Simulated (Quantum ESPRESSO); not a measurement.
## BaO (Fm-3m): a volume series of phonon spectra

Aim: how the vibrations of BaO shift with volume, and the expansion that follows.

Calculated with Quantum ESPRESSO 7.5; DFT LDA, scalar-relativistic, plane waves, GBRV ultrasoft pseudopotentials.

The database entry behind the starting cell differs from later determinations by our own check (about 0.7 % short), so it need not match the best structure at ambient conditions.

## (1) The starting structure

It takes space group Fm-3m (No. 225, cubic). The conventional cell has a = 5.500 Å, b = 5.500 Å, c = 5.500 Å, α = 90.00°, β = 90.00°, γ = 90.00°. Nearest to Ba lie 6 O at 2.75 Å. O has 6 Ba at 2.75 Å nearest. Farther neighbours and most contacts between anions are not listed.

## (2) Probe on a coarse mesh

A cheap single point shows whether the cell is a metal or an insulator and how far it is from rest; that sets the k-mesh and the occupations of what follows.

The input, probe.in:

```
&CONTROL
  calculation = 'scf'
  prefix      = 'x'
  outdir      = './tmp'
  pseudo_dir  = './pseudo'
  tprnfor     = .true.
  tstress     = .true.
  verbosity   = 'high'
/
&SYSTEM
  ibrav       = 0
  nat         = 2
  ntyp        = 2
  ecutwfc     = 45.0
  ecutrho     = 270.0
  occupations = 'smearing'
  smearing    = 'gaussian'
  degauss     = 0.01
/
&ELECTRONS
  conv_thr         = 1.0d-07
  mixing_beta      = 0.7
  electron_maxstep = 100
/
ATOMIC_SPECIES
 Ba    137.3270  Ba.upf
 O      15.9990  O.upf
CELL_PARAMETERS angstrom
     0.000000000    2.750000000    2.750000000
     2.750000000    0.000000000    2.750000000
     2.750000000    2.750000000    0.000000000
ATOMIC_POSITIONS crystal
 Ba     0.000000000   0.000000000   0.000000000
 O      0.500000000   0.500000000   0.500000000
K_POINTS automatic
 6 6 6 0 0 0
```

Command:

```bash
$ OMP_NUM_THREADS=1 mpirun -n 8 pw.x -nk 8 -in probe.in > probe.out
```

The log of the run:

```text
Program PWSCF v.7.5

     This program is part of the open-source Quantum ESPRESSO suite
     for quantum simulation of materials; please cite
         "P. Giannozzi et al., J. Phys.:Condens. Matter 21 395502 (2009);
         "P. Giannozzi et al., J. Phys.:Condens. Matter 29 465901 (2017);
         "P. Giannozzi et al., J. Chem. Phys. 152 154105 (2020);
     in publications or presentations arising from this work. More details at

     Message from routine setup:
     using ibrav=0 with symmetry is DISCOURAGED, use correct ibrav instead

     G-vector sticks info
     --------------------
     sticks:   dense  smooth     PW     G-vecs:    dense   smooth      PW
     Sum        1003     673    211                20875    11575    1989

     Using Slab Decomposition

     bravais-lattice index     =            0
     lattice parameter (alat)  =       7.3493  a.u.
     unit-cell volume          =     280.6885 (a.u.)^3
     number of atoms/cell      =            2
     number of atomic types    =            2
     number of electrons       =        16.00
     number of Kohn-Sham states=           12
     kinetic-energy cutoff     =      45.0000  Ry
     charge density cutoff     =     270.0000  Ry
     scf convergence threshold =      1.0E-07
     mixing beta               =       0.7000
     number of iterations used =            8  plain     mixing
     Exchange-correlation= SLA  PZ   NOGX NOGC
                           (   1   1   0   0   0   0   0)

     celldm(1)=   7.349310  celldm(2)=   0.000000  celldm(3)=   0.000000
     celldm(4)=   0.000000  celldm(5)=   0.000000  celldm(6)=   0.000000

     crystal axes: (cart. coord. in units of alat)
               a(1) = (   0.000000   0.707107   0.707107 )
               a(2) = (   0.707107   0.000000   0.707107 )
               a(3) = (   0.707107   0.707107   0.000000 )

     reciprocal axes: (cart. coord. in units 2 pi/alat)
               b(1) = ( -0.707107  0.707107  0.707107 )
               b(2) = (  0.707107 -0.707107  0.707107 )
               b(3) = (  0.707107  0.707107 -0.707107 )

     PseudoPot. # 1 for Ba read from file:
     ./pseudo/Ba.upf
     Pseudo is Ultrasoft + core correction, Zval = 10.0
     Using radial grid of  907 points,  7 beta functions with:
                l(1) =   0
                l(2) =   0
                l(3) =   1
                l(4) =   1
                l(5) =   2
                l(6) =   2
                l(7) =   3
     Q(r) pseudized with  6 coefficients,  rinner =    1.700   1.700   1.700
                                                       1.700   1.700   1.700
                                                       1.700

     PseudoPot. # 2 for O  read from file:
     ./pseudo/O.upf
     Pseudo is Ultrasoft + core correction, Zval =  6.0
     Using radial grid of  737 points,  5 beta functions with:
                l(1) =   0
                l(2) =   0
                l(3) =   1
                l(4) =   1
                l(5) =   2
     Q(r) pseudized with  8 coefficients,  rinner =    0.900   0.900   0.900
                                                       0.900   0.900

     atomic species   valence    mass     pseudopotential
     Ba               10.00   137.32700     Ba( 1.00)
     O                 6.00    15.99900     O ( 1.00)

     48 Sym. Ops., with inversion, found

                                    s                        frac. trans.

      isym =  1     identity

 cryst.   s( 1) = (     1          0          0      )
                  (     0          1          0      )
                  (     0          0          1      )

 cart.    s( 1) = (  1.0000000 -0.0000000  0.0000000 )
                  ( -0.0000000  1.0000000  0.0000000 )
                  ( -0.0000000  0.0000000  1.0000000 )

      isym =  2     180 deg rotation - cart. axis [0,0,1]

 cryst.   s( 2) = (     0          1         -1      )
                  (     1          0         -1      )
                  (     0          0         -1      )

 cart.    s( 2) = ( -1.0000000  0.0000000  0.0000000 )
                  (  0.0000000 -1.0000000  0.0000000 )
                  (  0.0000000 -0.0000000  1.0000000 )

      isym =  3     180 deg rotation - cart. axis [0,1,0]

 cryst.   s( 3) = (     0         -1          1      )
                  (     0         -1          0      )
                  (     1         -1          0      )

 cart.    s( 3) = ( -1.0000000 -0.0000000 -0.0000000 )
                  (  0.0000000  1.0000000 -0.0000000 )
                  (  0.0000000  0.0000000 -1.0000000 )

      isym =  4     180 deg rotation - cart. axis [1,0,0]

 cryst.   s( 4) = (    -1          0          0      )
                  (    -1          0          1      )
                  (    -1          1          0      )

 cart.    s( 4) = (  1.0000000  0.0000000 -0.0000000 )
                  ( -0.0000000 -1.0000000 -0.0000000 )
                  ( -0.0000000 -0.0000000 -1.0000000 )

      isym =  5     180 deg rotation - cart. axis [1,1,0]

 cryst.   s( 5) = (    -1          0          1      )
[...]
cart.    s( 5) = ( -0.0000000  1.0000000 -0.0000000 )
[...]
isym =  6     180 deg rotation - cart. axis [1,-1,0]

 cryst.   s( 6) = (     0         -1          0      )
[...]
cart.    s( 6) = (  0.0000000 -1.0000000 -0.0000000 )
[...]
isym =  7      90 deg rotation - cart. axis [0,0,-1]

 cryst.   s( 7) = (     0          1          0      )
[...]
cart.    s( 7) = (  0.0000000  1.0000000  0.0000000 )
[...]
isym =  8      90 deg rotation - cart. axis [0,0,1]

 cryst.   s( 8) = (     1          0         -1      )
[...]
cart.    s( 8) = ( -0.0000000 -1.0000000  0.0000000 )
[...]
isym =  9     180 deg rotation - cart. axis [1,0,1]

 cryst.   s( 9) = (    -1          1          0      )
[...]
cart.    s( 9) = (  0.0000000  0.0000000  1.0000000 )
[...]
isym = 10     180 deg rotation - cart. axis [-1,0,1]

 cryst.   s(10) = (     0          0         -1      )
[...]
cart.    s(10) = ( -0.0000000  0.0000000 -1.0000000 )
[...]
isym = 11      90 deg rotation - cart. axis [0,1,0]

 cryst.   s(11) = (     0          0          1      )
[...]
cart.    s(11) = ( -0.0000000 -0.0000000  1.0000000 )
[...]
isym = 12      90 deg rotation - cart. axis [0,-1,0]

 cryst.   s(12) = (     1         -1          0      )
[...]
occupation numbers
     1.0000   1.0000   1.0000   1.0000   1.0000   1.0000   1.0000   1.0000
     0.0000   0.0000   0.0000   0.0000

          k = 0.2357 0.0000-0.0000 (  1431 PWs)   bands (ev):

   -17.0666  -6.3683  -1.7377  -1.7377  -1.5538   7.1742   8.0874   8.0874
    12.1097  13.0775  14.3079  14.3079

     occupation numbers
     1.0000   1.0000   1.0000   1.0000   1.0000   1.0000   1.0000   1.0000
     0.0000   0.0000   0.0000   0.0000

          k = 0.3536 0.1179-0.1179 (  1426 PWs)   bands (ev):

   -16.9496  -6.6109  -1.8667  -1.8521  -1.8195   7.0235   7.6896   7.8158
    11.9786  14.2500  15.4506  15.4577

     occupation numbers
     1.0000   1.0000   1.0000   1.0000   1.0000   1.0000   1.0000   1.0000
     0.0000   0.0000   0.0000   0.0000

          k =-0.2357-0.4714 0.4714 (  1435 PWs)   bands (ev):

   -16.8512  -6.8420  -2.1288  -1.8720  -1.8347   6.9661   7.3229   7.3610
    12.9584  14.5736  16.1579  16.7165

     occupation numbers
     1.0000   1.0000   1.0000   1.0000   1.0000   1.0000   1.0000   1.0000
     0.0000   0.0000   0.0000   0.0000

          k =-0.1179-0.3536 0.3536 (  1427 PWs)   bands (ev):

   -16.8750  -6.8185  -2.1933  -1.7530  -1.7012   6.7477   7.0769   7.7861
    13.2236  14.4844  15.2034  16.2308

     occupation numbers
     1.0000   1.0000   1.0000   1.0000   1.0000   1.0000   1.0000   1.0000
     0.0000   0.0000   0.0000   0.0000

          k = 0.0000-0.2357 0.2357 (  1416 PWs)   bands (ev):

[...]
occupation numbers
[...]
k = 0.4714 0.0000-0.0000 (  1439 PWs)   bands (ev):

[...]
occupation numbers
[...]
k =-0.1179-0.5893 0.5893 (  1435 PWs)   bands (ev):

[...]
occupation numbers
[...]
k =-0.0000-0.4714 0.4714 (  1430 PWs)   bands (ev):

[...]
occupation numbers
[...]
k =-0.7071 0.0000 0.0000 (  1428 PWs)   bands (ev):

   -16.7935  -6.3516  -3.2052  -2.2134  -2.2134   8.3427   8.3427   8.5851
    10.4071  14.6772  16.9308  17.6931

     occupation numbers
     1.0000   1.0000   1.0000   1.0000   1.0000   1.0000   1.0000   1.0000
     0.0000   0.0000   0.0000   0.0000

          k =-0.2357-0.4714 0.7071 (  1429 PWs)   bands (ev):

   -16.8562  -6.6690  -2.3149  -2.2619  -1.7134   7.2169   7.4826   8.1760
    12.0584  14.5841  15.8118  16.2227

     occupation numbers
     1.0000   1.0000   1.0000   1.0000   1.0000   1.0000   1.0000   1.0000
     0.0000   0.0000   0.0000   0.0000

          k =-0.1179-0.3536 0.5893 (  1430 PWs)   bands (ev):

   -16.8083  -6.6931  -2.5115  -2.4930  -1.6483   7.0215   7.9687   7.9905
    13.1791  13.3925  16.0918  16.8866

     occupation numbers
     1.0000   1.0000   1.0000   1.0000   1.0000   1.0000   1.0000   1.0000
     0.0000   0.0000   0.0000   0.0000

          k =-0.7071 0.2357 0.0000 (  1430 PWs)   bands (ev):

   -16.7890  -6.5249  -2.9828  -2.4901  -1.7741   7.4041   8.2932   8.4529
    11.6954  14.5530  15.4028  17.9022

     occupation numbers
     1.0000   1.0000   1.0000   1.0000   1.0000   1.0000   1.0000   1.0000
     0.0000   0.0000   0.0000   0.0000

     the Fermi energy is     9.8176 ev

!    total energy              =    -102.87269222 Ry
     estimated scf accuracy    <          3.2E-09 Ry
     smearing contrib. (-TS)   =      -0.00000000 Ry
     internal energy E=F+TS    =    -102.87269222 Ry

     The total energy is F=E-TS. E is the sum of the following terms:
     one-electron contribution =      -9.57459056 Ry
     hartree contribution      =      14.32891424 Ry
     xc contribution           =     -35.05188273 Ry
     ewald contribution        =     -72.57513317 Ry

     convergence has been achieved in  11 iterations

     negative rho (up, down):  8.907E-02 0.000E+00

     Forces acting on atoms (cartesian axes, Ry/au):

     atom    1 type  1   force =     0.00000000    0.00000000   -0.00000000
     atom    2 type  2   force =    -0.00000000   -0.00000000    0.00000000
     The non-local contrib.  to forces
     atom    1 type  1   force =    -0.00000000    0.00000000   -0.00000000
     atom    2 type  2   force =     0.00000000   -0.00000000   -0.00000000
     The ionic contribution  to forces
     atom    1 type  1   force =    -0.00000000   -0.00000000   -0.00000000
     atom    2 type  2   force =    -0.00000000    0.00000000   -0.00000000
     The local contribution  to forces
     atom    1 type  1   force =     0.00000000   -0.00000000    0.00000000
     atom    2 type  2   force =     0.00000000    0.00000000    0.00000000
     The core correction contribution to forces
     atom    1 type  1   force =     0.00000000    0.00000000   -0.00000000
     atom    2 type  2   force =     0.00000000    0.00000000    0.00000000
     The Hubbard contrib.    to forces
     atom    1 type  1   force =     0.00000000    0.00000000    0.00000000
     atom    2 type  2   force =     0.00000000    0.00000000    0.00000000
     The SCF correction term to forces
     atom    1 type  1   force =     0.00000000    0.00000000   -0.00000000
     atom    2 type  2   force =    -0.00000000    0.00000000    0.00000000

     Total force =     0.000000     Total SCF correction =     0.000000

     Computing stress (Cartesian axis) and pressure

     negative rho (up, down):  8.907E-02 0.000E+00
          total   stress  (Ry/bohr**3)                   (kbar)     P=      -18.43
  -0.00012528   0.00000000  -0.00000000          -18.43        0.00       -0.00
   0.00000000  -0.00012528   0.00000000            0.00      -18.43        0.00
   0.00000000  -0.00000000  -0.00012528            0.00       -0.00      -18.43

     kinetic stress (kbar)   9913.65      0.00      0.00
                                0.00   9913.65     -0.00
                               -0.00     -0.00   9913.65

     local   stress (kbar)   2580.67      0.00      0.00
                                0.00   2580.67     -0.00
                                0.00     -0.00   2580.67

     nonloc. stress (kbar)   1005.40      0.00     -0.00
                                0.00   1005.40     -0.00
                               -0.00     -0.00   1005.40

     hartree stress (kbar)   2503.20      0.00     -0.00
                                0.00   2503.20      0.00
                               -0.00      0.00   2503.20

     exc-cor stress (kbar)   7839.32      0.00      0.00
                                0.00   7839.32      0.00
                                0.00      0.00   7839.32

     corecor stress (kbar) -11182.11     -0.00      0.00
                               -0.00 -11182.11      0.00
                                0.00      0.00 -11182.11

     ewald   stress (kbar) -12678.55     -0.00      0.00
                               -0.00 -12678.55      0.00
                                0.00      0.00 -12678.55

     hubbard stress (kbar)      0.00      0.00      0.00
                                0.00      0.00      0.00
[...]
DFT-D   stress (kbar)      0.00      0.00      0.00
[...]
XDM     stress (kbar)      0.00      0.00      0.00
[...]
dft-nl  stress (kbar)      0.00      0.00      0.00
                                0.00      0.00      0.00
                                0.00      0.00      0.00

     TS-vdW  stress (kbar)      0.00      0.00      0.00
                                0.00      0.00      0.00
                                0.00      0.00      0.00

     MDB     stress (kbar)      0.00      0.00      0.00
                                0.00      0.00      0.00
                                0.00      0.00      0.00

     3D-RISM stress (kbar)      0.00      0.00      0.00
                                0.00      0.00      0.00
                                0.00      0.00      0.00

     Writing all to output data dir ./tmp/x.save/ :
     XML data file, charge density, pseudopotentials, collected wavefunctions

   JOB DONE.
```

Run time: 2.2 s. Hardware: 8 MPI ranks of Arm Neoverse V1, shared host.

This step gave:

```yaml
volume_per_atom: 20.80 Å³
pressure: -1.843 GPa
gap_on_the_k_mesh: 1.822 eV
```

The start is under -1.8 GPa at this level and looks like an insulator or semiconductor on this mesh.

[end of part 1 of 9]

[Logs are printed without paths, hosts, clocks, repeated set-up lines and the standing remarks that a program may print on its own settings, such as how far it seeks lower states.]

[Hosts, paths, dates, database ids (printed as entryN), source tags and the programs' standing remarks are cut or masked in the printed files.]

[A step with changed settings may run another functional than the one named; its input shows which.]

[Of the runs on displaced cells, only some may be shown.]
